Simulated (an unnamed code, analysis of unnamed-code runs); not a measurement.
## CsHgF3 (Pm-3m), V_Cs hop (4.5 Å): attempt frequency at charge −1

Aim: the prefactor of a hop in CsHgF3 (Pm-3m) (V_Cs hop (4.5 Å), charge −1) from the modes of the moving atom at the start and at the top of a path found beforehand. Model: a cell of 40 host atoms with 1 Cs taken out.

Method: plane-wave PAW DFT, LDA; finite-difference force constants of the moving atom alone, in the unnamed code.

## (1) The structure

The cell holds 39 atoms: 7 Cs, 8 Hg and 24 F. Cell: a = 8.979 Å, b = 8.979 Å, c = 8.979 Å, α = 90.0°, β = 90.0°, γ = 90.0°. It derives from CsHgF3 (space group Pm-3m). Nearest the centre at fractional (0.500, 0.750, 0.500): Cs26 at 2.24 Å, F19 at 2.34 Å, F33 at 2.36 Å, F38 at 2.38 Å, F37 at 2.39 Å, Hg32 at 3.15 Å, Hg12 at 3.15 Å, Hg17 at 3.15 Å. The cell carries charge −1.

The cell's shortest repeat is 9.0 Å.

## (2) Vibrations of the moving atom at the start point

Harmonic transition-state theory takes the prefactor from the modes at the minimum and at the top. Only the moving atom is displaced, by 0.02 Å, which takes six displaced runs and a reference; the host's atoms are held.

Input file qm1.start.modes/input.yaml:

```yaml
crystal:
  lattice:
    - [8.97904314, 0.0, 0.0]
    - [0.0, 8.97904314, 0.0]
    - [0.0, 0.0, 8.97904314]
  atoms:
    - { symbol: Cs, position: [0.00035471, -0.00056868, -0.00012355] }
    - { symbol: Hg, position: [0.25259017, 0.25180428, 0.25076666] }
    - { symbol: F, position: [0.00943669, 0.25057002, 0.25001735] }
    - { symbol: F, position: [0.25109521, 0.24683768, -0.01411729] }
    - { symbol: F, position: [0.24749886, 0.0036268, 0.25221706] }
    - { symbol: Cs, position: [0.00249337, -0.00068812, 0.50020871] }
    - { symbol: Hg, position: [0.25159003, 0.25108721, 0.74746926] }
    - { symbol: F, position: [-0.00827573, 0.24800088, 0.75161441] }
    - { symbol: F, position: [0.23868206, 0.24071314, 0.5111508] }
    - { symbol: F, position: [0.25110303, -0.00523232, 0.74684686] }
    - { symbol: Cs, position: [-0.00193931, 0.49953243, 0.00021273] }
    - { symbol: Hg, position: [0.25156895, 0.74782904, 0.25237075] }
    - { symbol: F, position: [-0.00897274, 0.7475869, 0.2504056] }
    - { symbol: F, position: [0.25013441, 0.75230806, 0.01386962] }
    - { symbol: F, position: [0.23680522, 0.49626506, 0.23125823] }
    - { symbol: Cs, position: [0.00036839, 0.49942133, 0.5002202] }
    - { symbol: Hg, position: [0.25256167, 0.74706514, 0.74910682] }
    - { symbol: F, position: [0.00891045, 0.75174568, 0.74974751] }
    - { symbol: F, position: [0.23959106, 0.75814522, 0.4887496] }
    - { symbol: F, position: [0.23336498, 0.50310959, 0.766259] }
    - { symbol: Cs, position: [0.50024277, -0.00046868, -0.00044341] }
    - { symbol: Hg, position: [0.74895346, 0.25183912, 0.2516218] }
    - { symbol: F, position: [0.4926259, 0.23518973, 0.23655965] }
    - { symbol: F, position: [0.75064728, 0.25206563, -0.00451463] }
    - { symbol: F, position: [0.7513727, 0.01374237, 0.24730094] }
    - { symbol: Cs, position: [0.50055323, -0.00060677, 0.50021689] }
    - { symbol: Hg, position: [0.7480654, 0.25029244, 0.74763855] }
    - { symbol: F, position: [0.50742014, 0.23573078, 0.76227946] }
    - { symbol: F, position: [0.76616371, 0.23239447, 0.50354366] }
    - { symbol: F, position: [0.74840613, -0.01434402, 0.75247999] }
    - { symbol: Cs, position: [0.49996437, 0.49933517, -0.00036744] }
    - { symbol: Hg, position: [0.74784106, 0.7486163, 0.25234948] }
    - { symbol: F, position: [0.50779877, 0.76542874, 0.23762564] }
    - { symbol: F, position: [0.75159891, 0.74704262, 0.00441499] }
    - { symbol: F, position: [0.75973128, 0.48790671, 0.24072463] }
    - { symbol: Hg, position: [0.74895898, 0.74696569, 0.74836622] }
    - { symbol: F, position: [0.4931457, 0.75991375, 0.76611577] }
    - { symbol: F, position: [0.76482587, 0.76697755, 0.49660677] }
    - { symbol: F, position: [0.76286989, 0.51046136, 0.7584381] }
  symmetry: { detect: false }
total_charge: -1
basis:
  ecutwfc: 420
  xc_grid: 2
hamiltonian:
  xc: lda
kpoints:
  mp_grid: { grid: [1, 1, 1] }
scf:
  occupations: { method: fixed }
  max_iter: 60
phonons:
  supercell: [1, 1, 1]
  displaced_sites: [25]
  amplitude: 0.02
```

The run is started by

```console
> dft run input.yaml --threads 4 --pin off --max-ram 7536MiB --backend cpu --events-out ev --progress --plain --runs-dir out
```

Numbers of over 12 decimals in the logs are rounded to 6 here.

The log of the run:

```text
[... repeated set-up lines and file paths are left out, and long positions are rounded to six places ...]
Engine: dft, x86_64-unknown-linux-gnu
Pseudopotentials: kind: paw
Pseudopotential: Cs, paw, valence charge 9, recommended cutoff 420 eV (normal), Cs.paw
Pseudopotential: Hg, paw, valence charge 20, recommended cutoff 420 eV (normal), Hg.paw
Pseudopotential: F, paw, valence charge 7, recommended cutoff 420 eV (normal), F.paw
Functional definition: SPW92
  exchange = slater_x
  correlation = pw_c
Crystal: 39 atoms, lattice volume = 723.919 Å³
Basis set: ecut = 420 eV, 14147 PW (Γ), exchange–correlation on 128×128×128 points (8 copies of the dense FFT grid, shifted against one another)
Bands: 236, of which v1, the nominal top of the filled ones, is band 196 counted from 1 (195 counted from 0)
Symmetry: 1 space group operations
k-points: 1
Non-local potential: Cs, projectors of the file, l = 0: 3, l = 1: 2, l = 2: 2, l = 3: 2
Non-local potential: Hg, projectors of the file, l = 0: 3, l = 1: 2, l = 2: 2, l = 3: 1
Non-local potential: F, projectors of the file, l = 0: 2, l = 1: 2, l = 2: 1
PAW form: soft (Blöchl's): semilocal exchange-correlation on the pseudo side does not see the compensation charge
PAW frozen core: Cs, regenerated for the run's functional, and the local potential with it (the file was generated under x = pbe(κ = 0.804, μ = 0.219515), c = pbe(β = 0.066725))
PAW frozen core: Hg, regenerated for the run's functional, and the local potential with it (the file was generated under x = pbe(κ = 0.804, μ = 0.219515), c = pbe(β = 0.066725))
PAW frozen core: F, regenerated for the run's functional, and the local potential with it (the file was generated under x = pbe(κ = 0.804, μ = 0.219515), c = pbe(β = 0.066725))
PAW one-centre angular grid: Cs, 194 points (default); XC on 64 Gauss nodes
PAW one-centre angular grid: Hg, 590 points (default); XC on 64 Gauss nodes
PAW one-centre angular grid: F, 110 points (default); XC on 64 Gauss nodes
Initial density: superposition of atomic densities (neutral atoms scaled as one to the charged cell's electrons: chi_scale 0, normalization atom), corrected by the library's trained network
Initial wavefunctions: pseudopotential atomic-orbital guess
Functional: x = slater, c = lda
SCF iter   1: F=—  HF=-165768.165507 eV  |F-HF|=—  |Δ(HF+E_count)|=         —  Δρ=2.65e-2  dr2=3.70e0  ethr=1.77e-3  ⟨swp⟩=4.0  Hψ=737  notcnv=0  defer=36
preconditioner: auto → Resta (q_TF=auto, 2.463 Å⁻¹)  ε∞=4.2  [insulator: Δε(μ)=0.581 eV  Ē_g=13.906 eV  n_scr=178 (ndim 8)  ℏωp=25.0 eV  f_vac=0.104  ε∞_Penn≈4.2]
SCF iter   2: F=—  HF=-165767.132772 eV  |F-HF|=—  |Δ(HF+E_count)|=    1.03e0  Δρ=7.57e-3  dr2=2.05e-1  ethr=9.44e-4  ⟨swp⟩=2.0  Hψ=439  notcnv=0  defer=36
SCF iter   3: F=—  HF=-165767.082810 eV  |F-HF|=—  |Δ(HF+E_count)|=   5.00e-2  Δρ=2.54e-3  dr2=3.84e-2  ethr=5.24e-5  ⟨swp⟩=2.0  Hψ=371  notcnv=0  defer=36
SCF iter   4: F=—  HF=-165767.078560 eV  |F-HF|=—  |Δ(HF+E_count)|=   4.25e-3  Δρ=1.28e-3  dr2=9.75e-3  ethr=9.79e-6  ⟨swp⟩=2.0  Hψ=333  notcnv=0  defer=37
SCF iter   5: F=—  HF=-165767.077936 eV  |F-HF|=—  |Δ(HF+E_count)|=   6.25e-4  Δρ=6.67e-4  dr2=2.41e-3  ethr=2.49e-6  ⟨swp⟩=2.0  Hψ=367  notcnv=0  defer=36
SCF iter   6: F=—  HF=-165767.077792 eV  |F-HF|=—  |Δ(HF+E_count)|=   1.44e-4  Δρ=1.15e-4  dr2=1.78e-4  ethr=6.14e-7  ⟨swp⟩=2.0  Hψ=348  notcnv=0  defer=38
SCF iter   7: F=—  HF=-165767.077876 eV  |F-HF|=—  |Δ(HF+E_count)|=   8.39e-5  Δρ=7.14e-5  dr2=4.01e-5  ethr=4.53e-8  ⟨swp⟩=2.0  Hψ=298  notcnv=0  defer=33
SCF iter   8: F=—  HF=-165767.077897 eV  |F-HF|=—  |Δ(HF+E_count)|=   2.08e-5  Δρ=4.69e-5  dr2=1.60e-5  ethr=1.02e-8  ⟨swp⟩=2.0  Hψ=367  notcnv=0  defer=33
SCF iter   9: F=—  HF=-165767.079513 eV  |F-HF|=—  |Δ(HF+E_count)|=   1.62e-3  Δρ=1.14e-5  dr2=2.10e-6  ethr=4.07e-9  ⟨swp⟩=2.0  Hψ=323  notcnv=0  defer=33
SCF iter  10: F=—  HF=-165767.079517 eV  |F-HF|=—  |Δ(HF+E_count)|=   4.45e-6  Δρ=7.10e-6  dr2=3.81e-7  ethr=5.36e-10  ⟨swp⟩=2.0  Hψ=424  notcnv=0  defer=33
[...]
SCF 1 converged in 14 iterations: F = -165767.079518 eV  dr2 = 8.96e-10
  greatest PAW one-centre occupation: 1.000 electrons in one spin orbital (limit 2), on the Hg atom at site 21 (counted from 0), in its partial waves of l = 0
Initial density: handed on by an earlier stage of this run
Initial wavefunctions: those handed on with the density
[...]
SCF 2 converged in 10 iterations: F = -165767.079209 eV  dr2 = 6.31e-11
[...]
SCF 3 converged in 6 iterations: F = -165767.079176 eV  dr2 = 6.30e-11
[...]
SCF 4 converged in 11 iterations: F = -165767.079262 eV  dr2 = 3.31e-11
[...]
SCF 5 converged in 7 iterations: F = -165767.079231 eV  dr2 = 4.09e-11
[...]
SCF iter   8: F=—  HF=-165767.079159 eV  |F-HF|=—  |Δ(HF+E_count)|=   5.12e-9  Δρ=8.61e-7  dr2=3.61e-9  ethr=3.42e-12  ⟨swp⟩=2.0  Hψ=367  notcnv=0  defer=33
SCF iter   9: F=—  HF=-165767.079159 eV  |F-HF|=—  |Δ(HF+E_count)|=  2.62e-10  Δρ=2.33e-7  dr2=3.29e-10  ethr=1.00e-12  ⟨swp⟩=2.0  Hψ=367  notcnv=0  defer=33
SCF iter  10: F=-165767.079159 eV  HF=-165767.079159 eV  |F-HF|=0.00e0  |Δ(HF+E_count)|=  1.46e-10  Δρ=8.42e-8  dr2=5.08e-11  ethr=1.00e-12  ⟨swp⟩=4.0  Hψ=721  notcnv=0
SCF 6 converged in 10 iterations: F = -165767.079159 eV  dr2 = 5.08e-11
iter 1 solved again at ethr=2.00e-10 eV; its pass at ethr=3.10e-3 eV (dr2=7.85e-7 eV) is discarded
SCF iter   1: F=—  HF=-165767.079223 eV  |F-HF|=—  |Δ(HF+E_count)|=         —  Δρ=1.02e-5  dr2=4.43e-7  ethr=2.00e-10  ⟨swp⟩=3.0  Hψ=894  notcnv=0  defer=33
SCF iter   2: F=—  HF=-165767.079223 eV  |F-HF|=—  |Δ(HF+E_count)|=   1.07e-7  Δρ=5.47e-6  dr2=1.41e-7  ethr=1.13e-10  ⟨swp⟩=2.0  Hψ=340  notcnv=0  defer=33
SCF iter   3: F=—  HF=-165767.079223 eV  |F-HF|=—  |Δ(HF+E_count)|=   3.68e-8  Δρ=3.72e-6  dr2=7.31e-8  ethr=3.59e-11  ⟨swp⟩=2.0  Hψ=363  notcnv=0  defer=33
SCF iter   4: F=—  HF=-165767.079223 eV  |F-HF|=—  |Δ(HF+E_count)|=   1.65e-8  Δρ=5.74e-7  dr2=2.98e-9  ethr=1.86e-11  ⟨swp⟩=2.0  Hψ=363  notcnv=0  defer=33
SCF iter   5: F=—  HF=-165767.079223 eV  |F-HF|=—  |Δ(HF+E_count)|=  2.62e-10  Δρ=5.83e-7  dr2=1.61e-9  ethr=1.00e-12  ⟨swp⟩=2.0  Hψ=347  notcnv=0  defer=33
SCF iter   6: F=-165767.079223 eV  HF=-165767.079223 eV  |F-HF|=2.91e-11  |Δ(HF+E_count)|=  3.20e-10  Δρ=9.69e-8  dr2=6.30e-11  ethr=1.00e-12  ⟨swp⟩=3.0  Hψ=887  notcnv=0
SCF 7 converged in 6 iterations: F = -165767.079223 eV  dr2 = 6.30e-11
SCF converged after 14 iterations
Free energy (F): -165767.079518 eV
Harris-Foulkes:  -165767.079518 eV  (|F-HF|=5.53e-10)
Internal energy: -165767.079518 eV  (E = F + TS)
E sigma→0 (E₀):  -165767.079518 eV
Fermi energy:    5.560587 eV
--- Per-component energies (eV) ---
  E_band       = -4936.222330
  E_kinetic    = 10749.738993
  E_local      = -46867.465514  (includes V_loc(G=0)·N_el)
  E_nonlocal   = 2723.346285
  E_hartree    = 19598.789551
  E_xc         = -4830.523976
  E_vxc        = -5402.152375  (∫ρ·V_xc dr)
  E_paw        = -116060.114567  (= ΣΔE_a)
  E_vpaw       = -5337.323737  (= ΣTr[D̂ρ^β])
  E_aug_tail   = 0.054460  (compensation charges beyond the density's cutoff)
  E_ewald      = -31090.125427
  E_core_change = 9.220677  (= ΣΔE_core)
  E_smearing   = -0.000000  (= −TS)
  E_closure    = -0.000000  (closes the sum)
  E_deformation_potential = -13.916215  (in the stress; not in F)
  Σ components = -165767.079518   (vs F -165767.079518, Δ=0.00e0)
--- Forces (eV/Å), atoms counted from 1 ---
  atom   1  Cs    -0.00096937    -0.00027477    -0.00018519
  atom   2  Hg     0.00050314    -0.00054836     0.00090940
  [... 9 atoms left out ...]
  atom  12  Hg    -0.00157638    -0.00004538    -0.00160183
  [... 4 atoms left out ...]
  atom  17  Hg     0.00167468    -0.00127839     0.00195015
  [... 1 atom left out ...]
  atom  19  F      0.00006395     0.00125398    -0.00533727
  [... 6 atoms left out ...]
  atom  26  Cs     0.00082730     0.00076746    -0.00159402
  [... 3 atoms left out ...]
  atom  30  F      0.00028745    -0.00629712    -0.00016876
  [... 1 atom left out ...]
  atom  32  Hg     0.00025347    -0.00080770     0.00019307
  atom  33  F     -0.00110321    -0.00060193     0.00080793
  [... 2 atoms left out ...]
  atom  36  Hg     0.00015237    -0.00009582    -0.00041153
  atom  37  F     -0.00064956     0.00074127    -0.00151388
  atom  38  F      0.00124336     0.00248998     0.00256083
  [... 1 atom left out ...]
  max |Σ_I F_I| component: 1.13e-6 eV/Å
--- Band table (eV) ---
  k-point 0: bands = ["-107.2218", "-107.2072", "-107.2064", "-107.1965", [... 228 left out ...] "14.4971", "14.5006", "14.7160", "14.7175"]
--- Phonons: 6 displaced members + reference (amplitude 0.02 Å, Σ member SCF iterations 50) ---
  symmetry images taken by strict's conditions (phonons.symmetry_images: auto; settled by no image being taken that strict refuses)
  force constants formed among 1 of 39 sites (Cs 25); the other 38 at rest. The modes move the named sites alone.
  the frequencies, the zero-point energy and the sums are of the block with the acoustic sum rule laid on its rows. Row sums over every site: 2.7e-5 eV/Å² at the most
  transpose residual: 1.3e-5 eV/Å²
  largest component of a force at the reference: 1.6e-3 eV/Å on a named site, 7.7e-3 eV/Å on a site at rest
  frequencies among the named sites at Γ of the cell (cm⁻¹): 52.46 57.56 58.08
  unstable modes among the named sites: 0
  frequencies as built, with no sum rule (cm⁻¹): 52.46 57.56 58.08
  zero-point energy: 0.010421 eV/cell   skipped modes (ω ≤ 0): 0
  not written: the harmonic force-constant file, the file of eigenvectors (these modes' are written with the force constants), the density of states and the dispersion, which are of every site
```

It took 29 s on 4 threads of AMD EPYC 7R43, shared host; peak memory 0.89 GiB.

Read from the output:

* free energy: -165767.0795 eV
* frequencies of moving atom: 52.46, 57.56, 58.08 cm⁻¹ (negative: imaginary)

The three modes are 52, 58 and 58 cm⁻¹: all real, a minimum for this atom with the others held.

## (3) Vibrations of the moving atom at the top of the path

The same at the top, where the mode along the path should be imaginary.

Input file qm1.top.modes/input.yaml:

```yaml
crystal:
  lattice:
    - [8.97904314, 0.0, 0.0]
    - [0.0, 8.97904314, 0.0]
    - [0.0, 0.0, 8.97904314]
  atoms:
    - { symbol: Cs, position: [-0.00090433, -0.00295298, -5.321e-05] }
    - { symbol: Hg, position: [0.25534826, 0.24686253, 0.2520385] }
[... 7 atom lines left out ...]
    - { symbol: F, position: [0.24671316, -0.00852172, 0.75221491] }
[... 1 atom line left out ...]
    - { symbol: Hg, position: [0.24566827, 0.74688508, 0.24854272] }
[... 4 atom lines left out ...]
    - { symbol: Hg, position: [0.24589002, 0.74678571, 0.75521497] }
[... 1 atom line left out ...]
    - { symbol: F, position: [0.19933836, 0.74661782, 0.49934548] }
[... 6 atom lines left out ...]
    - { symbol: Cs, position: [0.49858872, -0.25329653, 0.50288803] }
[... 3 atom lines left out ...]
    - { symbol: F, position: [0.75005162, -0.0127381, 0.75064337] }
[... 1 atom line left out ...]
    - { symbol: Hg, position: [0.75247924, 0.74690063, 0.2475402] }
    - { symbol: F, position: [0.50517792, 0.74723481, 0.20279627] }
[... 2 atom lines left out ...]
    - { symbol: Hg, position: [0.75227095, 0.7468004, 0.75383448] }
    - { symbol: F, position: [0.49806795, 0.74624208, 0.80257948] }
    - { symbol: F, position: [0.79878735, 0.74696468, 0.49233279] }
    - { symbol: F, position: [0.75160299, 0.5063504, 0.75049947] }
  symmetry: { detect: false }
total_charge: -1
basis:
  ecutwfc: 420
  xc_grid: 2
hamiltonian:
  xc: lda
kpoints:
  mp_grid: { grid: [1, 1, 1] }
scf:
  occupations: { method: fixed }
  max_iter: 60
phonons:
  supercell: [1, 1, 1]
  displaced_sites: [25]
  amplitude: 0.02
```

The log of the run:

```text
[...]
Crystal: 39 atoms, lattice volume = 723.919 Å³
Basis set: ecut = 420 eV, 14147 PW (Γ), exchange–correlation on 128×128×128 points (8 copies of the dense FFT grid, shifted against one another)
Bands: 236, of which v1, the nominal top of the filled ones, is band 196 counted from 1 (195 counted from 0)
[... 1 set-up line as in the run before ...]
k-points: 1
[...]
SCF iter   1: F=—  HF=-165766.901910 eV  |F-HF|=—  |Δ(HF+E_count)|=         —  Δρ=2.68e-2  dr2=3.90e0  ethr=1.77e-3  ⟨swp⟩=5.0  Hψ=739  notcnv=0  defer=37
[...]
SCF iter  14: F=-165765.786957 eV  HF=-165765.786957 eV  |F-HF|=5.82e-11  |Δ(HF+E_count)|=  2.33e-10  Δρ=3.56e-7  dr2=7.21e-10  ethr=1.00e-12  ⟨swp⟩=17.0  Hψ=1565  notcnv=0
SCF 1 converged in 14 iterations: F = -165765.786957 eV  dr2 = 7.21e-10
[...]
SCF iter  11: F=-165765.785608 eV  HF=-165765.785608 eV  |F-HF|=5.82e-11  |Δ(HF+E_count)|=  1.16e-10  Δρ=9.21e-8  dr2=4.95e-11  ethr=1.00e-12  ⟨swp⟩=4.0  Hψ=722  notcnv=0
SCF 2 converged in 11 iterations: F = -165765.785608 eV  dr2 = 4.95e-11
[...]
SCF iter   6: F=-165765.785554 eV  HF=-165765.785554 eV  |F-HF|=2.91e-11  |Δ(HF+E_count)|=  8.73e-11  Δρ=8.69e-8  dr2=5.78e-11  ethr=1.00e-12  ⟨swp⟩=4.0  Hψ=809  notcnv=0
SCF 3 converged in 6 iterations: F = -165765.785554 eV  dr2 = 5.78e-11
[...]
SCF iter  11: F=-165765.787240 eV  HF=-165765.787240 eV  |F-HF|=5.82e-11  |Δ(HF+E_count)|=  1.16e-10  Δρ=6.31e-8  dr2=2.30e-11  ethr=1.00e-12  ⟨swp⟩=4.0  Hψ=709  notcnv=0
SCF 4 converged in 11 iterations: F = -165765.787240 eV  dr2 = 2.30e-11
[...]
SCF iter   7: F=-165765.787244 eV  HF=-165765.787244 eV  |F-HF|=5.82e-11  |Δ(HF+E_count)|=  2.33e-10  Δρ=8.58e-8  dr2=8.33e-11  ethr=1.00e-12  ⟨swp⟩=3.0  Hψ=922  notcnv=0
SCF 5 converged in 7 iterations: F = -165765.787244 eV  dr2 = 8.33e-11
[...]
SCF iter  11: F=-165765.785484 eV  HF=-165765.785484 eV  |F-HF|=5.82e-11  |Δ(HF+E_count)|=  1.46e-10  Δρ=8.94e-8  dr2=4.75e-11  ethr=1.00e-12  ⟨swp⟩=4.0  Hψ=747  notcnv=0
SCF 6 converged in 11 iterations: F = -165765.785484 eV  dr2 = 4.75e-11
[...]
SCF iter   6: F=-165765.785691 eV  HF=-165765.785691 eV  |F-HF|=8.73e-11  |Δ(HF+E_count)|=  1.16e-10  Δρ=8.63e-8  dr2=5.78e-11  ethr=1.00e-12  ⟨swp⟩=4.0  Hψ=810  notcnv=0
SCF 7 converged in 6 iterations: F = -165765.785691 eV  dr2 = 5.78e-11
SCF converged after 14 iterations
Free energy (F): -165765.786957 eV
[...]
Internal energy: -165765.786957 eV  (E = F + TS)
E sigma→0 (E₀):  -165765.786957 eV
Fermi energy:    5.540448 eV
[...]
--- Forces (eV/Å), atoms counted from 1 ---
  atom   1  Cs    -0.00010455    -0.00866019    -0.00039923
  atom   2  Hg     0.01493669    -0.00009936    -0.00059027
  [... 9 atoms left out ...]
  atom  12  Hg     0.00870689     0.00003706    -0.03590790
  [... 4 atoms left out ...]
  atom  17  Hg     0.00340694    -0.00007048    -0.02082594
  [... 1 atom left out ...]
  atom  19  F     -0.00370914     0.00000500     0.02430982
  [... 6 atoms left out ...]
  atom  26  Cs     0.00133810    -0.00010527    -0.00514578
  [... 3 atoms left out ...]
  atom  30  F     -0.00489580     0.00771155    -0.00471365
  [... 1 atom left out ...]
  atom  32  Hg    -0.01095934    -0.00001874    -0.00895822
  atom  33  F     -0.00532282    -0.00018483    -0.00347737
  [... 2 atoms left out ...]
  atom  36  Hg     0.00080539     0.00023927     0.00155718
  atom  37  F      0.00122607     0.00037882    -0.00382507
  atom  38  F      0.00413444    -0.00006830     0.01552988
  [... 1 atom left out ...]
  max |Σ_I F_I| component: 8.86e-7 eV/Å
--- Band table (eV) ---
[...]
transpose residual: 7.6e-6 eV/Å²
[...]
frequencies among the named sites at Γ of the cell (cm⁻¹): -54.05 117.58 119.44
  unstable modes among the named sites: 1
  frequencies as built, with no sum rule (cm⁻¹): -54.05 117.58 119.44
  zero-point energy: 0.014693 eV/cell   skipped modes (ω ≤ 0): 1, of them read as no rigid motion or as one in doubt: 1 (1.000e0 modes/cell left out, lowest -54.05 cm⁻¹)
[...]
```

Run time: 29 s. Hardware: 4 threads; peak memory 0.88 GiB; 1.8 min of CPU time.

This step gave:

```
free energy                : -165765.7870 eV
frequencies of moving atom : -54.05, 117.6, 119.4 cm⁻¹ (negative: imaginary)
```

The three modes are 54i, 118 and 119 cm⁻¹: one imaginary, a saddle of first order for this atom with the others held.

## (4) Attempt frequency and hop rate

Analysis of the runs above: harmonic transition-state theory from the moving atom's modes alone (Vineyard), LDA.

It gives:

```yaml
attempt_frequency: 0.3744 THz
```

Table of hop rate by temperature:

```csv
temperature (K),hop rate (1/s)
200,1.0e-21
300,7.2e-11
400,1.9e-5
600,5.20
800,2695
1000,1.1e5
```

## (5) What came out

- attempt frequency (attempt frequency and hop rate): 0.374 THz

The attempt frequency, the product of the three frequencies at the start over that of the two real ones at the top (Vineyard), is 0.4 THz. With the barrier of 1.29 eV it gives 5.2e+00 hops a second at 600 K along this one path; equivalent neighbouring sites multiply that. The host's atoms were held, though they move along the path too, so the prefactor is rough. Keep in mind: sampling at the zone centre alone can move energies of charged and open-shell states by tenths of an eV or more in cells of this size; periodic copies of the defect are only 9.0 Å apart; spin–orbit coupling, which can matter with heavy atoms, is left out.

[Logs are printed without paths, hosts, clocks, repeated set-up lines and the standing remarks that a program may print on its own settings, such as how far it seeks lower states.]

[Hosts, paths, dates, database ids (printed as entryN), source tags and the programs' standing remarks are cut or masked in the printed files.]
